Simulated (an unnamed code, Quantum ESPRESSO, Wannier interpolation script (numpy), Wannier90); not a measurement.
# CrTe: intrinsic Hall effects, part 4 of 4

Aim: the intrinsic anomalous Hall and Nernst conductivities of CrTe, and how far they are converged.

Quantum ESPRESSO and Wannier90; PBE, plane waves, spinors with spin–orbit coupling; Wannier interpolation.

So far. Step 9 (Sums over the zone): On the meshes from coarse to fine the spin Hall component x:yz at 300 K reads -102, -90 and -92 (hbar/e) S/cm. The last step changes it by about 1 %.

## 10. Spin Hall conductivity by postw90

Level of this step: PBE plane-wave DFT on spinors with spin-orbit coupling, PseudoDojo norm-conserving fully relativistic potentials; Wannier interpolation, rigid bands, intrinsic parts; majority spin along the axis (Wannier90).

postw90 gives one component by its own formula, as a check of size and sign.

Contents of w.win:

```
(the same file with)
berry = true
berry_task = shc
shc_method = qiao
berry_kmesh = 20 20 15
shc_alpha = 1
shc_beta = 2
shc_gamma = 3
kubo_adpt_smr = false
kubo_smr_fixed_en_width = 0.02
fermi_energy_min = 12.6890
fermi_energy_max = 14.6890
fermi_energy_step = 0.1
```

Command:

```console
> OMP_NUM_THREADS=1 mpirun -n 4 postw90.x w > shc.out
```

What it wrote:

```text
[excerpt: banners, tables of k-points and intermediate centres left out]
                                    SYSTEM
                                    ------
                              Lattice Vectors (Ang)
                    a_1     3.981000   0.000000   0.000000
                    a_2    -1.990500   3.447647   0.000000
                    a_3     0.000000   0.000000   6.211000
                   Unit Cell Volume:      85.24649  (Ang^3)
                        Reciprocal-Space Vectors (Ang^-1)
                    b_1     1.578293   0.911228  -0.000000
                    b_2     0.000000   1.822456   0.000000
                    b_3     0.000000  -0.000000   1.011622
 *----------------------------------------------------------------------------*
 |   Site       Fractional Coordinate          Cartesian Coordinate (Ang)     |
 +----------------------------------------------------------------------------+
 | cr   1   0.00000   0.00000   0.00000   |    0.00000   0.00000   0.00000    |
 | cr   2   0.00000   0.00000   0.50000   |    0.00000   0.00000   3.10550    |
 | te   1   0.33333   0.66667   0.25000   |   -0.00000   2.29843   1.55275    |
 | te   2   0.66667   0.33333   0.75000   |    1.99050   1.14922   4.65825    |
 *----------------------------------------------------------------------------*
 *-------------------------------- POSTW90 -----------------------------------*
 |  Number of Wannier Functions               :                40             |
 |  Number of electrons per state             :                 1             |
 |  Scissor shift applied to conduction bands :             0.000             |
 |  Number of valence bands                   :       not defined             |
 |  Fermi energy     :      21 steps from   12.689 to   14.689 eV             |
[... cut ...]
 +----------------------------------------------------------------------------+
 | Completeness relation is fully satisfied [Eq. (B1), PRB 56, 12847 (1997)]  |
 +----------------------------------------------------------------------------+
 |                  b_k Vectors (Ang^-1) and Weights (Ang^2)                  |
 |                  ----------------------------------------                  |
 |            No.         b_k(x)      b_k(y)      b_k(z)        w_b           |
 |            ---        --------------------------------     --------        |
 +----------------------------------------------------------------------------+
 |                           b_k Directions (Ang^-1)                          |
 |                           -----------------------                          |
 |            No.           x           y           z                         |
 |            ---        --------------------------------                     |
 +----------------------------------------------------------------------------+
 Reading restart information from file w.chk :
 written on   at 23:49:13 ... done
 Reading overlaps from w.mmn in get_AA_R
 Reading spin matrices from w.spn in get_SS_R : Created
 Reading spin matrices from w.spn in get_SHC_R : Created
 Reading overlaps from w.mmn in get_SHC_R
 Properties calculated in module  b e r r y
   * Spin Hall Conductivity
     Qiao's SHC (Phys.Rev.B 98.214402)
     Fermi energy scan
 Calculation started
 Interpolation grid: 20 20 15
 Using fixed smearing
       fixed smearing width    0.020 eV
 Output data files related to Spin Hall conductivity:
   * w-shc-fermiscan.dat
 All done: postw90 exiting
```

The component asked for, z:xy, has its spin off the axis of the moments.

T = 0 K, mesh [20, 20, 15]. Spin Hall conductivity, z:xy against shift of the Fermi energy, zero at the Fermi energy typed for the model:

```
shift of the Fermi energy (eV)  spin Hall conductivity, z:xy ((hbar/e) S/cm)
                        -1.000                                          10.8
                        -0.900                                          15.1
                        -0.800                                          44.7
                        -0.700                                         -22.1
                        -0.600                                          -107
                        -0.500                                         -15.6
                        -0.400                                         -28.5
                        -0.300                                          -108
                        -0.200                                          -208
                        -0.100                                           116
                         0.000                                          44.5
                         0.100                                           398
                         0.200                                          -860
                         0.300                                          -461
                         0.400                                           916
                         0.500                                           -93
                         0.600                                         -52.4
                         0.700                                             2
                         0.800                                          99.6
                         0.900                                          -411
                         1.000                                          -737
```

The scan is centred on the Fermi energy typed for the model. At zero temperature and on this coarse mesh it is a rough check: at zero shift it gives 44.5, and the dense sum at 300 K gave 269 for this component.

## 11. Outcome

| Property | Result |
| --- | --- |
| state | ferromagnetic |
| anomalous Hall conductivity at 300 K (yz, zx, xy) | 305, 0, 0 S/cm |
| anomalous Nernst conductivity at 300 K | -1.1, 0, 0 A/(m K), in doubt |
| spin Hall conductivity x:yz (spin:current,field) at 300 K | -92 (hbar/e) S/cm |
| Wannier functions | 40, miss along the path 46 meV r.m.s. near the Fermi energy |

In words: At 300 K the intrinsic Hall conductivity along the spin axis is 305 S/cm (in doubt, see below). The spin Hall conductivity x:yz is -92 (hbar/e) S/cm (in doubt, see below). Within ±1.0 eV this spin Hall component is largest in size, about 460, with the Fermi energy shifted by 0.55 eV, and it changes sign in that range; away from zero shift the mesh wasn't checked. In doubt: the Hall value (not converged in the mesh; a trial orbital is missing at some k-point), the Nernst value (not converged in the mesh; a trial orbital is missing at some k-point) and the spin Hall value (a trial orbital is missing at some k-point). A shift of the Fermi energy by ±0.1 eV moves the largest component between 200 and 359 S/cm, so doping, disorder or another functional can change it much. The curvature is concentrated in small spots (up to 360 Å² on the map), which is why the sums need dense meshes. The search found 7 touching points with a Chern number within 0.2 eV of the Fermi energy; their charges sum to -1, so the list is not whole. In the results only the spin Hall component with the spin along the moments is given; where spin–orbit splittings are small, it also hangs on the damping of close pairs (0.02 eV here). Only the intrinsic part is computed; wherever there are carriers, scattering adds side-jump and skew parts of either sign. The typed magnetic state was kept; it was not shown to be the lowest, and a real sample may order otherwise.

[Logs and program files are shortened in this print: banners, set-up blocks, solver, clock and traceback lines can be left out without a mark of their own.]

[Logs are printed without paths, hosts, clocks, repeated set-up lines and the standing remarks that a program may print on its own settings, such as how far it seeks lower states.]

[Hosts, paths, dates, database ids (printed as entryN), source tags and the programs' standing remarks are cut or masked in the printed files.]

[Where a cell is said to come from a database of computed structures, the database is the Materials Project.]

[Lattice constants of own cells that a recipe calls measured were typed without a cited source.]

[This study's Quantum ESPRESSO runs used version 7.5.]
